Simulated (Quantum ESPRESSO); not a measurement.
# Monolayer GeS, strain +3 %: surface electronic structure, part 6 of 6

Aim: the bands that angle-resolved photoemission would see on monolayer GeS, strain +3 %, and the vacuum level.

Quantum ESPRESSO 7.5; DFT, PBEsol, plane waves, ultrasoft GBRV pseudopotentials, scalar-relativistic.

So far, gap on the k-mesh (eV): step 3 (relaxing the atoms) 1.83; step 4 (self-consistent run) 1.78.

### Step 7. Bands by layer (continued)

A(k,E), top over k along the path and E. Zero: valence-band maximum.

Values in eV⁻¹, 12 rows by 16 columns, each cell a mean:
```
0.04 0.32 0.81 0.56 0.47 0.81 0.51 0.05 0.02 0.22 0.29 0.06 0.06 0.56 0.05 0.02
0.44 0.24 0.16 0.41 0.46 0.25 0.25 0.61 0.70 0.79 0.57 0.60 0.49 0.54 1.04 0.62
0.55 0.60 0.47 0.40 0.26 0.34 0.52 0.55 0.43 0.40 0.48 0.44 0.54 0.43 0.14 0.48
0.61 0.39 0.48 0.39 0.48 0.51 0.51 0.51 0.59 0.17 0.01 0.01 0.01 0.08 0.50 0.56
0.04 0.04 0.02 0.02 0.02 0.02 0.03 0.03 0.02 0.01 0.01 0.01 0.01 0.01 0.02 0.03
0.02 0.03 0.22 0.32 0.31 0.15 0.16 0.13 0.06 0.04 0.01 0.01 0.01 0.01 0.02 0.02
0.56 0.53 0.38 0.24 0.27 0.47 0.45 0.34 0.42 0.51 0.62 0.67 0.72 0.62 0.65 0.58
0.44 0.25 0.27 0.30 0.29 0.26 0.34 0.54 0.50 0.31 0.05 0.04 0.04 0.04 0.08 0.48
0.39 0.26 0.20 0.28 0.31 0.41 0.55 0.49 0.49 0.34 0.54 0.27 0.19 0.51 0.54 0.38
0.11 0.37 0.43 0.43 0.39 0.33 0.06 0.01 0.01 0.30 0.34 0.61 0.74 0.47 0.37 0.10
0.01 0.01 0.07 0.32 0.29 0.06 0.01 0.00 0.00 0.01 0.17 0.12 0.04 0.02 0.01 0.01
0.00 0.10 0.21 0.01 0.02 0.26 0.10 0.00 0.00 0.00 0.00 0.01 0.01 0.00 0.00 0.00
```
Columns: k along the path (Å⁻¹) from 0 to 3.09 (not evenly spaced); rows upwards: E (eV) from -6.35 to 5.70.

A(k,E), middle over k along the path and E. Zero: valence-band maximum.

Ten even steps from '_' (0.00 eV⁻¹) to '@' (1.41 eV⁻¹), each cell a mean:
```
________..::......::::..______________..________..::________
____......__________..::..__________::____________....______
..____________....______......__::::..==++++====--::--::....
....____----::....::::..__..==**--::::::====++==....::==::..
......--..--::::..____::--::..______==--______..++::____::..
::::--..::..::::::====::::..______--..____________--::____::
--..__::::..........::::..__::----__________________--++----
__....__________________....________________________________
____________________________________________________________
____________________________________________________________
________..::::::::::____..::________________________________
__..--::..__________::--..__======--::______________________
----................____::::__________--==========------==--
______..................::..________________________________
++++--________________::==##@@@@**++++..______________==****
____..::::..____..--**======....--____====________--++::____
**##**--::==**++====--::..______..--____..========....==****
______::------::--::..____________..==______::::==****..____
______________________________________++++++--::..__________
____________......__________________________________________
__________________....______________________________________
______..______________..____________________________________
```
Columns: k along the path (Å⁻¹) from 0 to 3.09 (not evenly spaced); rows upwards: E (eV) from -6.35 to 5.70.

Peaks of A(k,E) at the labelled points: for each region the eleven nearest the zero at most, each over 6 % of that point's highest, and the highest may be left out; weight and spread sum the levels within three half widths or 0.3 eV, so near peaks share levels. Peaks of the spectral function, the first 40 of 84 rows:

```csv
point,weight on,E (eV),A (1/eV),weight near the peak,rms spread of levels (eV)
X,total,-3.25,12.61,2,0
X,total,-2.17,12.79,2,0
X,total,-0.99,12.77,2,0
X,total,2.01,12.45,2,0
X,total,2.91,12.45,2,0
X,total,4.07,12.68,2,0
X,top,-3.25,2.784,0.441,0
X,top,-2.17,3.069,0.48,0
X,top,-0.99,3.902,0.611,0
X,top,2.01,3.595,0.578,0
X,top,2.91,3.455,0.555,0
X,top,4.07,3.926,0.619,0
X,middle,-3.25,3.701,0.587,0
X,middle,-2.17,3.181,0.498,0
X,middle,-0.99,2.436,0.381,0
X,middle,2.01,1.845,0.296,0
X,middle,2.91,1.887,0.303,0
X,middle,4.07,1.71,0.27,0
Γ,total,-4.07,6.247,1,0
Γ,total,-3.37,6.524,2,0.127
Γ,total,-3.13,6.571,2,0.127
Γ,total,-1.63,6.531,2,0.15
Γ,total,-1.33,6.505,1,0
Γ,total,-0.01,6.309,1,0
Γ,total,2.03,6.453,1,0
Γ,total,2.55,6.482,1,0
Γ,total,3.21,6.453,1,0
Γ,total,4.15,6.465,1,0
Γ,total,4.57,6.524,1,0
Γ,top,-4.07,1.97,0.316,0
Γ,top,-3.37,1.351,0.402,0.127
Γ,top,-3.13,1.29,0.402,0.127
Γ,top,-1.63,1.653,0.541,0.149
Γ,top,-1.33,1.873,0.289,0
Γ,top,-0.01,2.245,0.356,0
Γ,top,2.03,2.1,0.327,0
Γ,top,2.55,1.41,0.216,0
Γ,top,3.21,1.715,0.266,0
Γ,top,4.15,1.486,0.229,0
Γ,top,4.57,1.779,0.274,0
```

States with weight above 0.08 nearest the zero at X of the zone, within the window kept, -6.4 to 5.7 eV (levels that the program groups as degenerate share a row):

```
E (eV)  weight, total  weight, top  weight, middle
 -3.24           2.00         0.44            0.59
 -2.17           2.00         0.48            0.50
 -0.99           2.00         0.61            0.38
  2.02           2.00         0.58            0.30
  2.92           2.00         0.56            0.30
  4.08           2.00         0.62            0.27
```

States with weight above 0.08 nearest the zero at Γ of the zone, within the window kept, -6.4 to 5.7 eV (levels that the program groups as degenerate share a row):

```csv
E (eV),"weight, total","weight, top","weight, middle"
-4.08,1.00,0.32,0.25
-3.37,1.00,0.21,0.27
-3.12,1.00,0.20,0.24
-1.63,1.00,0.25,0.12
-1.33,1.00,0.29,0.11
0.00,1.00,0.36,0.22
2.03,1.00,0.33,0.14
2.55,1.00,0.22,0.25
3.21,1.00,0.27,0.17
4.16,1.00,0.23,0.23
```

States with weight above 0.08 nearest the zero at Y of the zone, within the window kept, -6.4 to 5.7 eV (levels that the program groups as degenerate share a row):

| E (eV) | weight, total | weight, top | weight, middle |
| --- | --- | --- | --- |
| -2.41 | 2.00 | 0.61 | 0.57 |
| -2.19 | 2.00 | 0.42 | 0.39 |
| -0.57 | 2.00 | 0.47 | 0.47 |
| 2.12 | 2.00 | 0.61 | 0.23 |
| 3.62 | 2.00 | 0.55 | 0.30 |
| 3.97 | 2.00 | 0.63 | 0.28 |

States with weight above 0.08 nearest the zero at S of the zone, within the window kept, -6.4 to 5.7 eV (levels that the program groups as degenerate share a row):

```
E (eV)  weight, total  weight, top  weight, middle
 -4.21           2.00         0.47            0.47
 -3.54           2.00         0.54            0.37
 -1.08           2.00         0.69            0.36
  3.64           2.00         0.59            0.44
  4.61           2.00         0.49            0.41
```

### Step 8. What came out

| Quantity | Value |
| --- | --- |
| ionisation potential | 5.16 eV |
| electron affinity (Kohn–Sham) | 3.38 eV |

In words: The valence top of monolayer GeS, strain +3 % lies 5.16 eV below the vacuum and the lowest empty level 3.38 eV. The gap on the path is indirect, from Γ to a point between X and Γ. The scalar-relativistic gap is 0.73 eV wider than in the crystal as given, the usual direction, since the bands that disperse along the stacking narrow in few sheets; relaxation of the sheet may add to it. At 21.2 eV the valence spectrum has its highest listed peaks within 10.8 eV at 0.9 eV (S 3p), 2.3 eV (S 3p), 3.5 eV (S 3p) and 7.7 eV (S 3p). At 1486.7 eV the valence spectrum has its highest listed peaks within 13 eV at 0.9 eV (mixed, S 3p leading), 2.4 eV (S 3p), 3.5 eV (S 3p), 7.7 eV (Ge 4s) and 12.4 eV (S 3s). The shell named is the one with most of the intensity, cross sections included, not always the one with most states there. In the main run, from 1486.7 eV towards hard X-rays the Ge 4s share grows by 24 points, as its cross section falls more slowly with photon energy than those of the shells it gains on. The strain counts from the parent's lattice, not from this functional's own. Semilocal functionals put filled localised shells such as Ge 3d too near the top of the filled states. The affinity uses the Kohn–Sham gap, which is too small, so the true affinity is lower and the true ionisation potential usually higher.

Measured cost of this study's runs, whether or not they are used above (GeS, cutoff 544.2 eV), on shared hosts:

| program | run | level | atoms | k-mesh | hardware | wall time |
| --- | --- | --- | --- | --- | --- | --- |
| Quantum ESPRESSO's pw.x | SCF | PBEsol | 8 | 4×8×6 | 4 MPI ranks of Arm Neoverse V2 | 69 s |
| Quantum ESPRESSO's projwfc.x | projections | PBEsol | 8 | 4×8×6 | 4 MPI ranks of Arm Neoverse V2 | 2.9 s |
| Quantum ESPRESSO's pw.x | relaxation of atoms | PBEsol+D3(BJ) | 4 | 6×6×1 | 4 MPI ranks of Arm Neoverse V2 | 3.5 min |
| Quantum ESPRESSO's pw.x | SCF | PBEsol | 4 | 8×6×1 | 4 MPI ranks of Arm Neoverse V2 | 32 s |
| Quantum ESPRESSO's pp.x and average.x | post-processing | PBEsol | 4 | 8×6×1 | 1 thread of Arm Neoverse V2 | 1.9 s |
| Quantum ESPRESSO's projwfc.x | projections | PBEsol | 4 | 8×6×1 | 4 MPI ranks of Arm Neoverse V2 | 1.1 s |
| Quantum ESPRESSO's pw.x | bands at fixed density | PBEsol | 4 | – | 4 MPI ranks of Arm Neoverse V2 | 36 s |

Each time is that of one step. Some steps read the files of earlier runs, which need not all be listed here.

[Logs are printed without paths, hosts, clocks, repeated set-up lines and the standing remarks that a program may print on its own settings, such as how far it seeks lower states.]

[Hosts, paths, dates, database ids (printed as entryN), source tags and the programs' standing remarks are cut or masked in the printed files.]

[Maps of the electrostatic potential energy from the unnamed code leave out the sawtooth potential of an applied field or a dipole correction, so their vacuum need not be flat; work functions include it.]
